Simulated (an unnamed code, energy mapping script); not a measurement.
# Cr3Pd: exchange couplings from total energies

Wanted: the magnetic order of Cr3Pd, its couplings and an estimate of its ordering temperature, by PBE+U (10.5 eV).

Program: the unnamed code. Level of theory: PBE with U = 10.5 eV on Cr d, ortho-atomic projectors; plane waves, U on orthogonalised atomic orbitals unless named otherwise, collinear spin, no spin–orbit coupling. Results are calculated unless marked as measured.

Most raw output is cut from this account.

In doubt: warnings of the run leave room for a lower electronic state (steps 2, 4, 5, 6, 7, 8, 9), so energies may not be the lowest and differences between runs may mislead.

## 1. The starting structure

Symmetry: Pm-3m, No. 221, cubic system. The conventional cell has a = 3.694 Å, b = 3.694 Å, c = 3.694 Å, α = 90.00°, β = 90.00°, γ = 90.00°. Cr has 8 Cr at 2.61 Å and 4 Pd at 2.61 Å nearest. Nearest to Pd lie 12 Cr at 2.61 Å. invented: Ni3Pt (Pm-3m) with Pd for Pt, Cr for Ni. Farther neighbours are not listed.

This cell was built for the study (invented: Ni3Pt (Pm-3m) with Pd for Pt, Cr for Ni), not taken from an experiment; the compound need not form in this structure.

The cell was relaxed beforehand in the unnamed code under PBE, from parallel moments.

The U corrects the self-interaction that lets semilocal functionals spread d and f electrons too far. Its value here is typed, not computed.

## 2. Order 1: parallel, cell A of 4 atoms

Each cell gets its own parallel run on the same mesh, so that most of the mesh error cancels in the differences.

input.yaml

```yaml
crystal:
  lattice:
    - [3.694242175, 0.0, 0.0]
    - [0.0, 3.694242175, 0.0]
    - [0.0, 0.0, 3.694242175]
  atoms:
    - { symbol: Cr, position: [0.5, 0.0, 0.5], spin: 2.5 }
    - { symbol: Cr, position: [0.0, 0.5, 0.5], spin: 2.5 }
    - { symbol: Cr, position: [0.5, 0.5, 0.0], spin: 2.5 }
    - { symbol: Pd, position: [0.0, 0.0, 0.0] }
magnetization:
  spin_polarized: true
kpoints:
  mp_grid: { grid: [11, 11, 11] }
hamiltonian:
  xc: pbe
  hubbard:
    sites: [{ species: Cr, l: d, u_eff: 10.5 }]
    projectors: ortho-atomic
scf:
  occupations: { method: fermi_dirac, width: 0.1 }
  max_iter: 100
output:
  eigenvalues: true
```

Launch:

```console
$ dft run input.yaml --threads 4 --pin off --max-ram 8192MiB --backend cpu --events-out ev --progress --plain --runs-dir out
```

Elapsed: 7 s, on 4 threads of Arm Neoverse V1, shared host; peak memory 0.56 GiB; 26 s of CPU time.

The run ends ferromagnetic.

## 3. Run 2 (uncompensated ++−; cell A, 4 atoms)

This order reverses 5.33 of the 8 neighbours at 2.61 Å, 0 of the 6 neighbours at 3.69 Å and 10.7 of the 16 neighbours at 4.53 Å, counted for an average magnetic atom.

input.yaml, as its differences from that of step 2:

```diff
@@ -8,3 +8,3 @@
     - { symbol: Cr, position: [0.0, 0.5, 0.5], spin: 2.5 }
-    - { symbol: Cr, position: [0.5, 0.5, 0.0], spin: 2.5 }
+    - { symbol: Cr, position: [0.5, 0.5, 0.0], spin: -2.5 }
     - { symbol: Pd, position: [0.0, 0.0, 0.0] }
```

Wall time 12 s (4 threads); peak memory 0.77 GiB; 45 s of CPU time.

The run ends ferrimagnetic, 472.80 meV a magnetic atom below the parallel order of its cell (energies taken at zero occupation width, not the printed F).

## 4. Parallel start in cell B (8 atoms)

A new cell needs its own zero of energy.

input.yaml, the sections that differ from step 3:

```yaml
crystal:
  lattice:
    - [-3.694242175, 0.0, -3.694242175]
    - [0.0, -3.694242175, -3.694242175]
    - [-3.694242175, -3.694242175, 0.0]
  atoms:
    - { symbol: Cr, position: [0.0, 0.5, 0.5], spin: 2.5 }
    - { symbol: Cr, position: [0.5, 0.0, 0.0], spin: 2.5 }
    - { symbol: Cr, position: [0.5, 0.0, 0.5], spin: 2.5 }
    - { symbol: Cr, position: [0.0, 0.5, 0.0], spin: 2.5 }
    - { symbol: Cr, position: [0.5, 0.5, 0.0], spin: 2.5 }
    - { symbol: Cr, position: [0.0, 0.0, 0.5], spin: 2.5 }
    - { symbol: Pd, position: [0.5, 0.5, 0.5] }
    - { symbol: Pd, position: [0.0, 0.0, 0.0] }
kpoints:
  mp_grid: { grid: [9, 9, 9] }
# magnetization, hamiltonian, scf, output: as in step 3
```

Run time: 18 s. Hardware: 4 threads; peak memory 0.89 GiB; 67 s of CPU time.

The run ends ferromagnetic. For each magnetic atom its energy differs from the parallel run of the first cell by 0.75 meV, an error that one common reference would have brought in.

## 5. Run 4 (compensated +−+−+−; cell B, 8 atoms)

This order reverses 4 of the 8 neighbours at 2.61 Å, 6 of the 6 neighbours at 3.69 Å and 8 of the 16 neighbours at 4.53 Å, counted for an average magnetic atom.

input.yaml, the sections that differ from step 4:

```yaml
crystal:
  lattice:
    - [-3.694242175, 0.0, -3.694242175]
    - [0.0, -3.694242175, -3.694242175]
    - [-3.694242175, -3.694242175, 0.0]
  atoms:
    - { symbol: Cr, position: [0.0, 0.5, 0.5], spin: 2.5 }
    - { symbol: Cr, position: [0.5, 0.0, 0.0], spin: -2.5 }
    - { symbol: Cr, position: [0.5, 0.0, 0.5], spin: 2.5 }
    - { symbol: Cr, position: [0.0, 0.5, 0.0], spin: -2.5 }
    - { symbol: Cr, position: [0.5, 0.5, 0.0], spin: 2.5 }
    - { symbol: Cr, position: [0.0, 0.0, 0.5], spin: -2.5 }
    - { symbol: Pd, position: [0.5, 0.5, 0.5] }
    - { symbol: Pd, position: [0.0, 0.0, 0.0] }
# magnetization, kpoints, hamiltonian, scf, output: as in step 4
```

Run time: 21 s. Hardware: 4 threads; peak memory 1.4 GiB; 81 s of CPU time.

The run ends antiferromagnetic, 439.16 meV a magnetic atom below the parallel order of its cell (energies taken at zero occupation width, not the printed F).

## 6. Run 5 (compensated +++−−−; cell B, 8 atoms)

This order reverses 5.33 of the 8 neighbours at 2.61 Å, 2 of the 6 neighbours at 3.69 Å and 10.7 of the 16 neighbours at 4.53 Å, counted for an average magnetic atom.

input.yaml, the sections that differ from step 5:

```yaml
crystal:
  lattice:
    - [-3.694242175, 0.0, -3.694242175]
    - [0.0, -3.694242175, -3.694242175]
    - [-3.694242175, -3.694242175, 0.0]
  atoms:
    - { symbol: Cr, position: [0.0, 0.5, 0.5], spin: 2.5 }
    - { symbol: Cr, position: [0.5, 0.0, 0.0], spin: 2.5 }
    - { symbol: Cr, position: [0.5, 0.0, 0.5], spin: 2.5 }
    - { symbol: Cr, position: [0.0, 0.5, 0.0], spin: -2.5 }
    - { symbol: Cr, position: [0.5, 0.5, 0.0], spin: -2.5 }
    - { symbol: Cr, position: [0.0, 0.0, 0.5], spin: -2.5 }
    - { symbol: Pd, position: [0.5, 0.5, 0.5] }
    - { symbol: Pd, position: [0.0, 0.0, 0.0] }
# magnetization, kpoints, hamiltonian, scf, output: as in step 5
```

The job ended after 53 s (4 threads; peak memory 1.9 GiB; 3.5 min of CPU time).

The run ends antiferromagnetic, 505.49 meV a magnetic atom below the parallel order of its cell (energies taken at zero occupation width, not the printed F).

## 7. Parallel start in cell C (8 atoms)

The parallel order again, as the reference for this cell.

This run holds the same structure in another cell (a 5.224 → 3.694 Å, b 5.224 → 3.694 Å, c 5.224 → 7.388 Å, α 60.0 → 90.0°, β 60.0 → 90.0°, γ 60.0 → 90.0°).

input.yaml, the sections that differ from step 6:

```yaml
crystal:
  lattice:
    - [3.694242175, 0.0, 0.0]
    - [0.0, 3.694242175, 0.0]
    - [0.0, 0.0, 7.38848435]
  atoms:
    - { symbol: Cr, position: [0.5, 0.0, 0.25], spin: 2.5 }
    - { symbol: Cr, position: [0.5, 0.0, 0.75], spin: 2.5 }
    - { symbol: Cr, position: [0.0, 0.5, 0.25], spin: 2.5 }
    - { symbol: Cr, position: [0.0, 0.5, 0.75], spin: 2.5 }
    - { symbol: Cr, position: [0.5, 0.5, 0.0], spin: 2.5 }
    - { symbol: Cr, position: [0.5, 0.5, 0.5], spin: 2.5 }
    - { symbol: Pd, position: [0.0, 0.0, 0.0] }
    - { symbol: Pd, position: [0.0, 0.0, 0.5] }
kpoints:
  mp_grid: { grid: [11, 11, 6] }
# magnetization, hamiltonian, scf, output: as in step 6
```

Run time: 39 s. Hardware: 4 threads; peak memory 1.4 GiB.

The run ends ferromagnetic. For each magnetic atom its energy differs from the parallel run of the first cell by 0.49 meV, an error that one common reference would have brought in.

## 8. Order 7: compensated +−−++−, cell C of 8 atoms

This order reverses 5.33 of the 8 neighbours at 2.61 Å, 2 of the 6 neighbours at 3.69 Å and 5.33 of the 16 neighbours at 4.53 Å, counted for an average magnetic atom.

input.yaml, the sections that differ from step 7:

```yaml
crystal:
  lattice:
    - [3.694242175, 0.0, 0.0]
    - [0.0, 3.694242175, 0.0]
    - [0.0, 0.0, 7.38848435]
  atoms:
    - { symbol: Cr, position: [0.5, 0.0, 0.25], spin: 2.5 }
    - { symbol: Cr, position: [0.5, 0.0, 0.75], spin: -2.5 }
    - { symbol: Cr, position: [0.0, 0.5, 0.25], spin: -2.5 }
    - { symbol: Cr, position: [0.0, 0.5, 0.75], spin: 2.5 }
    - { symbol: Cr, position: [0.5, 0.5, 0.0], spin: 2.5 }
    - { symbol: Cr, position: [0.5, 0.5, 0.5], spin: -2.5 }
    - { symbol: Pd, position: [0.0, 0.0, 0.0] }
    - { symbol: Pd, position: [0.0, 0.0, 0.5] }
# magnetization, kpoints, hamiltonian, scf, output: as in step 7
```

Wall time 33 s (4 threads); peak memory 1.3 GiB; 2.1 min of CPU time.

The run ends antiferromagnetic, 425.99 meV a magnetic atom below the parallel order of its cell (energies taken at zero occupation width, not the printed F).

## 9. Compensated +++−−− start in cell C (8 atoms)

This order reverses 5.33 of the 8 neighbours at 2.61 Å, 0.667 of the 6 neighbours at 3.69 Å and 10.7 of the 16 neighbours at 4.53 Å, counted for an average magnetic atom.

input.yaml, the sections that differ from step 8:

```yaml
crystal:
  lattice:
    - [3.694242175, 0.0, 0.0]
    - [0.0, 3.694242175, 0.0]
    - [0.0, 0.0, 7.38848435]
  atoms:
    - { symbol: Cr, position: [0.5, 0.0, 0.25], spin: 2.5 }
    - { symbol: Cr, position: [0.5, 0.0, 0.75], spin: 2.5 }
    - { symbol: Cr, position: [0.0, 0.5, 0.25], spin: 2.5 }
    - { symbol: Cr, position: [0.0, 0.5, 0.75], spin: -2.5 }
    - { symbol: Cr, position: [0.5, 0.5, 0.0], spin: -2.5 }
    - { symbol: Cr, position: [0.5, 0.5, 0.5], spin: -2.5 }
    - { symbol: Pd, position: [0.0, 0.0, 0.0] }
    - { symbol: Pd, position: [0.0, 0.0, 0.5] }
# magnetization, kpoints, hamiltonian, scf, output: as in step 8
```

Run time: 64 s. Hardware: 4 threads; peak memory 2.1 GiB.

The run ends antiferromagnetic, 468.54 meV a magnetic atom below the parallel order of its cell (energies taken at zero occupation width, not the printed F).

## 10. Mapping onto a Heisenberg model

Each energy difference is a sum of couplings weighted by the pairs that the order reverses. A few near shells are fitted to the differences by least squares. Energies are those extrapolated to zero occupation width, not the free energies F.

Energies from the parallel order of the same cell:

| order | atoms | energy (meV a magnetic atom) | moments (μB) | moments kept as typed | opposed neighbours at 2.61, 3.69, 4.53 Å |
| --- | --- | --- | --- | --- | --- |
| parallel in cell A | 4 | 0.00 | 4.23 | yes | 0, 0, 0 |
| uncompensated ++− in cell A | 4 | -472.80 | 4.01 to 4.13 | yes | 5.33, 0, 10.7 |
| parallel in cell B | 8 | 0.00 | 4.23 | yes | 0, 0, 0 |
| compensated +−+−+− in cell B | 8 | -439.16 | 4.13 | yes | 4, 6, 8 |
| compensated +++−−− in cell B | 8 | -505.49 | 4.07 to 4.12 | yes | 5.33, 2, 10.7 |
| parallel in cell C | 8 | 0.00 | 4.23 | yes | 0, 0, 0 |
| compensated +−−++− in cell C | 8 | -425.99 | 4.06 to 4.12 | yes | 5.33, 2, 5.33 |
| compensated +++−−− in cell C | 8 | -468.54 | 4.02 to 4.11 | yes | 5.33, 0.667, 10.7 |

Couplings from the energies, with E = −Σ J e·e over ordered pairs:

| pair | distance (Å) | neighbours | J (meV) |
| --- | --- | --- | --- |
| Cr–Cr | 2.61 | 8 | -38.9 |
| Cr–Cr | 3.69 | 6 | -7.00 |
| Cr–Cr | 4.53 | 16 | -2.81 |
| Cr–Cr | 5.22 | 12 | 2.93 |

The input holds a fault put in on purpose (an enormous U); how much that matters here was not tested apart from the other changes.

[Logs and program files are shortened in this print: banners, set-up blocks, solver, clock and traceback lines can be left out without a mark of their own.]

[Logs are printed without paths, hosts, clocks, repeated set-up lines and the standing remarks that a program may print on its own settings, such as how far it seeks lower states.]

[Hosts, paths, dates, database ids (printed as entryN), source tags and the programs' standing remarks are cut or masked in the printed files.]

[Where a cell is said to come from a database of computed structures, the database is the Materials Project.]
